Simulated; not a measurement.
# H_i (bond centre, by Se) (+1) in a 40-atom cell of Al2Se3 (Cc), part 2 of 2

One charge state (+1) of a hydrogen interstitial in Al2Se3 (Cc), run in a cell of 40 host atoms with 1 H put in.

Plane-wave PAW DFT, PBEsol; relaxation and single points of a defect supercell at fixed charge in a uniform background.

So far: Set-up; Relaxing the atoms, PBEsol.

### Step 3. Single point on the relaxed structure

Level of this step: plane-wave PAW DFT, PBEsol; single point of a charged defect supercell on the structure relaxed with PBEsol.

This run also reports how far each state near the gap is spread.

qp1.point/input.yaml

```yaml
crystal:
  checkpoint: "../qp1.relax.run"
  host: checkpoint
total_charge: 1
basis:
  ecutwfc: 420
  xc_grid: 2
hamiltonian:
  xc: pbesol
kpoints:
  mp_grid: { grid: [1, 1, 1], shift: [0.25, 0.25, 0.25] }
scf:
  occupations: { method: fixed }
  max_iter: 80
output:
  forces: true
  eigenvalues: true
  charged_corrections:
    epsilon: [[6.2, 0.0, -0.07], [0.0, 6.31, 0.0], [-0.07, 0.0, 6.5]]
    static_epsilon: [[8.77, 0.0, -1.53], [0.0, 8.81, 0.0], [-1.53, 0.0, 12.2]]
    defect_position: [0.110909, 0.829314, 0.40158]
  eigenstates: { localisation: true }
  populations: true
  band_densities: [{ bands: [v1, v1] }, { bands: [c1, c1] }]
  write_density: true
  write_potential: true
  volumetric_format: npy
checkpoint:
  read: "../qp1.relax.run"
  write: "../qp1.point.run"
  compress: false
  write_wavefunctions: false
  write_every: 100000
```

Launch:

```console
> dft run input.yaml --threads 4 --pin off --max-ram 6594MiB --backend cpu --events-out ev --progress --plain --runs-dir out
```

Numbers of over 12 decimals in the logs are rounded to 6 here.

The program printed:

```text
[...]
crystal.checkpoint: the structure is that of <dir>, a `relax` run, at its step 16: its result, under pbesol at a charge of 1 e; 41 atoms read, 0 with a starting moment; crystal.structure_sha256 for this input is
[...]
Crystal: 41 atoms, lattice volume = 981.585 Å³
Basis set: ecut = 420 eV, 19191 PW (Γ), exchange–correlation on 144×144×180 points (8 copies of the dense FFT grid, shifted against one another)
Bands: 260, of which v1, the nominal top of the filled ones, is band 216 counted from 1 (215 counted from 0)
Symmetry: 1 space group operations
[...]
k-points: 1
[...]
Stability of the state it starts from, as read at its close in the unpolarized treatment: not read negative (Ritz values of 1 − χ₀K, real part plus size of imaginary part, from 1.1 to 1.3, by its mixing steps under no symmetry)
[...]
SCF iter   1: F=—  HF=-138627.140178 eV  |F-HF|=—  |Δ(HF+E_count)|=         —  Δρ=7.10e-7  dr2=9.22e-9  ethr=6.74e-12  ⟨swp⟩=3.0  Hψ=642  notcnv=0
[...]
SCF iter   2: F=-138627.140178 eV  HF=-138627.140178 eV  |F-HF|=3.14e-9  |Δ(HF+E_count)|=   2.97e-9  Δρ=4.90e-7  dr2=4.61e-9  ethr=2.13e-12  ⟨swp⟩=6.0  Hψ=1334  notcnv=0
SCF 1 converged in 2 iterations: F = -138627.140178 eV  dr2 = 4.61e-9
[...]
SCF converged after 2 iterations
Free energy (F): -138627.140178 eV
[...]
Internal energy: -138627.140178 eV  (E = F + TS)
E sigma→0 (E₀):  -138627.140178 eV
Fermi energy:    5.910830 eV
[...]
--- Forces (eV/Å), atoms counted from 1 ---
  atom   1  Al     0.00153647    -0.00129563    -0.00111048
  atom   2  Al    -0.00007996     0.00198518    -0.00373921
  [... 3 atoms left out ...]
  atom   6  Al     0.00067815    -0.00148894     0.00223535
  [... 2 atoms left out ...]
  atom   9  Al     0.00086584    -0.00939064    -0.00190866
  [... 3 atoms left out ...]
  atom  13  Al     0.00210871    -0.00170136    -0.00121453
  [... 4 atoms left out ...]
  atom  18  Se     0.00251200     0.00508468     0.00801453
  [... 2 atoms left out ...]
  atom  21  Se     0.00181120     0.00037939    -0.00219642
  [... 5 atoms left out ...]
  atom  27  Se    -0.00374397     0.00104565    -0.00080778
  [... 5 atoms left out ...]
  atom  33  Se    -0.00128630    -0.00768305     0.00410626
  [... 6 atoms left out ...]
  atom  40  Se    -0.00499759    -0.00148792    -0.00398875
  atom  41  H     -0.00380807     0.01134973    -0.00262260
  max |Σ_I F_I| component: 6.07e-6 eV/Å
[...]
F Makov-Payne    = n/a  (the rows are of the electrons' constant alone; dft place-levels tells what screens the charge)
[...]
--- Band table (eV) ---
[...]
--- Löwdin populations: 41 sites ---
  site symbol       q [e]
     0     Al      2.5011
     1     Al      2.4930
  [... 3 atoms left out ...]
     5     Al      2.4925
  [... 2 atoms left out ...]
     8     Al      2.5042
  [... 3 atoms left out ...]
    12     Al      2.4887
  [... 4 atoms left out ...]
    17     Se     16.3073
  [... 2 atoms left out ...]
    20     Se     16.3104
  [... 5 atoms left out ...]
    26     Se     16.2139
  [... 5 atoms left out ...]
    32     Se     16.0052
  [... 6 atoms left out ...]
    39     Se     16.2150
    40      H      0.8921
  spilling = 0.004170 (of n_electrons = 432.000000)
--- Band densities, each state counted as filled ---
  window                                       electrons  max residual (eV)  cut levels
  bands: [v1, v1]                               2.000000             2.4e-9           0
  bands: [c1, c1]                               2.000000             1.0e-4           0
```

The job ended after 11 s (4 threads of Arm Neoverse V2, shared host; peak memory 1.6 GiB).

From eigenstates.tsv, first k-point; energies on the run's zero. The participation number counts the atoms that a state is spread over, of 41; bands count from 0.

```tsv
spin	band	energy (eV)	occupation	participation	largest share on	share
both	210	5.069	2.00	13.9	Se17	0.17
both	211	5.213	2.00	12.7	Se18	0.23
both	212	5.293	2.00	9.6	Se19	0.28
both	213	5.519	2.00	9.9	Se17	0.23
both	214	5.716	2.00	7.4	Se21	0.30
both	215	5.911	2.00	7.2	Se20	0.23
both	216	8.059	0.00	13.9	Al9	0.20
both	217	8.356	0.00	27.4	Al8	0.11
both	218	8.482	0.00	31.8	Al2	0.06
both	219	8.520	0.00	28.7	Al3	0.07
both	220	8.635	0.00	35.6	Al5	0.06
```

Under PBEsol at one point at (¼, ¼, ¼), the highest filled state is spread over 7 of 41 atoms, and the lowest empty one, 2.15 eV above it, is spread over 14 of 41 atoms.

Löwdin populations of the atoms near the centre, and their excess over far atoms of the same element, which can also hold differences between inequivalent host sites (the log counts sites from 0):

```tsv
atom	distance from the centre (Å)	electrons	excess
H41	0.88	0.892	-
Se33	1.18	16.005	-0.215
Al9	2.64	2.504	0.012
Se18	2.89	16.307	0.088
Al13	2.96	2.489	-0.004
Se27	2.98	16.214	-0.006
Se40	3.13	16.215	-0.005
Al1	3.15	2.501	0.009
```

Smooth density of the highest filled band in the ac plane at fractional y = 0.829, through the centre, with atoms of Al and Se within 0.45 Å of it.

Values in units of 1e-2 Å⁻³, 13 rows by 16 columns, each cell a mean:
```
0.0 0.0 0.1 0.1 0.0 0.0 0.0 0.2 0.7 0.6 0.1 0.0 0.0 0.0 0.0 0.0
0.0 0.0 0.1 0.2 0.2 0.0 0.0 0.0 0.1 0.1 0.0 0.0 0.0 0.0 0.0 0.0
0.0 0.0 0.0 0.2 0.2 0.1 0.0 0.0 0.0 0.0 0.0 0.0 0.0 0.0 0.0 0.0
0.0 0.0 0.0 0.0 0.0 0.0 0.0 0.0 0.0 0.0 0.0 0.0 0.0 0.0 0.0 0.0
0.1 0.1 0.0 0.0 0.0 0.0 0.0 0.0 0.0 0.0 0.0 0.0 0.0 0.0 0.0 0.0
0.0 0.0 0.1 0.0 0.0 0.0 0.0 0.0 0.0 0.0 0.0 0.0 0.0 0.0 0.0 0.0
0.1 0.0 0.0 0.0 0.0 0.0 0.0 0.0 0.0 0.0 0.0 0.0 0.0 0.0 0.2 0.2
0.0 0.0 0.2 0.2 0.1 0.0 0.0 0.0 0.0 0.0 0.0 0.0 0.0 0.0 0.1 0.1
0.0 0.0 0.1 0.2 0.1 0.0 0.0 0.0 0.0 0.1 0.2 0.2 0.0 0.0 0.0 0.0
0.1 0.1 0.0 0.2 0.2 0.0 0.0 0.1 0.3 1.0 2.4 1.3 0.3 0.1 0.0 0.1
1.4 0.8 0.1 0.2 0.1 0.0 0.0 0.1 0.5 1.0 1.4 2.3 6.2 1.6 0.1 0.6
2.1 0.5 0.3 0.3 0.1 0.0 0.0 0.0 0.0 0.1 0.8 3.3 3.1 0.8 0.2 1.1
0.2 0.1 0.3 0.1 0.0 0.0 0.0 0.1 0.3 0.1 0.1 0.2 0.1 0.0 0.1 0.3
```
Columns run along a (9.9 Å), rows up along c (13.5 Å). Atoms in or near the plane, at fractional coordinates: Al at (0.51, 0.09), Al at (0.50, 0.58), Al at (0.01, 0.92), Se at (0.71, 0.21), Se at (0.74, 0.66), Se at (0.21, 0.38), Se at (0.22, 0.89).

Smooth density of the lowest empty band in the ac plane at fractional y = 0.829, through the centre, with atoms of Al and Se within 0.45 Å of it.

Ten even steps from '0' (-0.003 Å⁻³) to '9' (0.068 Å⁻³), each cell a mean:
```
0000000000000000000000000000
0000000000000000000000000000
0000000000000000000000000000
0000000000000000000000000000
0000000000000000000000000000
0000000000000000011221000000
0000000000000000112432100000
0000000000000000001200111000
1110000000000000001212531000
1110000000000000011343210000
0010000000000000000001232100
0000000000000000000124895210
0000000000000000000125897310
0000000000000000000112333100
0000010000000000000000100000
0000000000000000000000000000
0000000000000000000000000000
0000000000000000000000000000
0000000000000000000000000000
0000000000000000000000000000
0000000000000000000000000000
0000000000000000000000000000
0000000000000000000000000000
0000000000000000000000000000
```
Columns run along a (9.9 Å), rows up along c (13.5 Å). Atoms in or near the plane, at fractional coordinates: Al at (0.51, 0.09), Al at (0.50, 0.58), Al at (0.01, 0.92), Se at (0.71, 0.21), Se at (0.74, 0.66), Se at (0.21, 0.38), Se at (0.22, 0.89).

Valence density in the ac plane at fractional y = 0.829, through the centre, with atoms of Al and Se within 0.45 Å of it. It is the smooth field of the valence electrons, not physical close to the nuclei.

Values in e/Å³, 13 rows by 16 columns, each cell a mean:
```
 0  0  0  0  0  0  0  0  1  1  0  0  0  0  0  0
 0  0  1  4  2  0  0  0  0  0  0  0  0  0  0  0
 0  0  0  1  1  0  0  0  0  0  0  0  0  0  0  0
 0  0  0  0  0  0  0  0  0  0  0  2  1  0  0  0
 0  0  0  0  0  0  0  0  0  0  1 12 10  1  0  0
 0  0  0  0  0  0  0  0  0  0  0  0  0  0  0  0
 0  0  0  0  0  0  0  0  0  0  0  0  0  0  0  0
 0  0  1  1  1  0  0  0  0  0  0  0  0  0  0  0
 0  0  2  7  1  0  0  0  0  0  0  0  0  0  0  0
 0  0  0  0  0  0  0  0  0  0  1  2  1  0  0  0
 0  0  0  0  0  0  0  0  0  0  2 12  2  0  0  0
 0  1  0  0  0  0  0  0  0  0  0  0  0  0  0  0
 0  0  0  0  0  0  0  0  0  0  0  0  0  0  0  0
```
Columns run along a (9.9 Å), rows up along c (13.5 Å). Atoms in or near the plane, at fractional coordinates: Al at (0.51, 0.09), Al at (0.50, 0.58), Al at (0.01, 0.92), Se at (0.71, 0.21), Se at (0.74, 0.66), Se at (0.21, 0.38), Se at (0.22, 0.89).

### Step 4. Results

```yaml
charge: +1
total_moment: none, the run has no spin polarisation
energy_gained_in_the_first_finished_relaxation_of_this_state_as_set_up: 6.09 eV, from the start as set up
largest_displacement_from_the_places_given_at_the_start: 1.47 Å
neighbours_of_h41: Se 1.50, Se 2.41, Al 2.84, Al 2.85, Al 2.85, Se 3.35, Se 3.37, Se 3.38, Al 3.40 Å
highest_filled_state_at_the_first_k_point: spread over 7 of 41 atoms
lowest_empty_state_at_the_first_k_point: 2.15 eV above it, spread over 14 of 41 atoms
```

In words: At charge +1 the cell relaxes by 6.09 eV from its start (a figure that depends in part on that start) in its first finished relaxation; after the last one (PBEsol) atoms stand up to 1.47 Å from the places given at the start; at the first k-point the highest filled state is spread over 7 of 41 atoms and the lowest empty one lies 2.15 eV above it. The energy fell by 6.094 eV from the randomly displaced start; against the sites as typed, Al9 ends farthest off, by 1.47 Å, once the mean shift is taken out. H41 ends 0.88 Å from where it was put, so the defect's name tells the start alone. What this leaves open: one k-point off the zone centre stands for the whole zone; PBEsol makes the gap too small and tends to spread out bound carriers.

[Logs are printed without paths, hosts, clocks, repeated set-up lines and the standing remarks that a program may print on its own settings, such as how far it seeks lower states.]

[Hosts, paths, dates, database ids (printed as entryN), source tags and the programs' standing remarks are cut or masked in the printed files.]

[A defect's name tells the site on which it was built; relaxed atoms can leave that site.]

[For some hosts the program warned that the k-mesh of the response run may be too coarse for force constants and the static dielectric constant; such warnings are not shown here.]
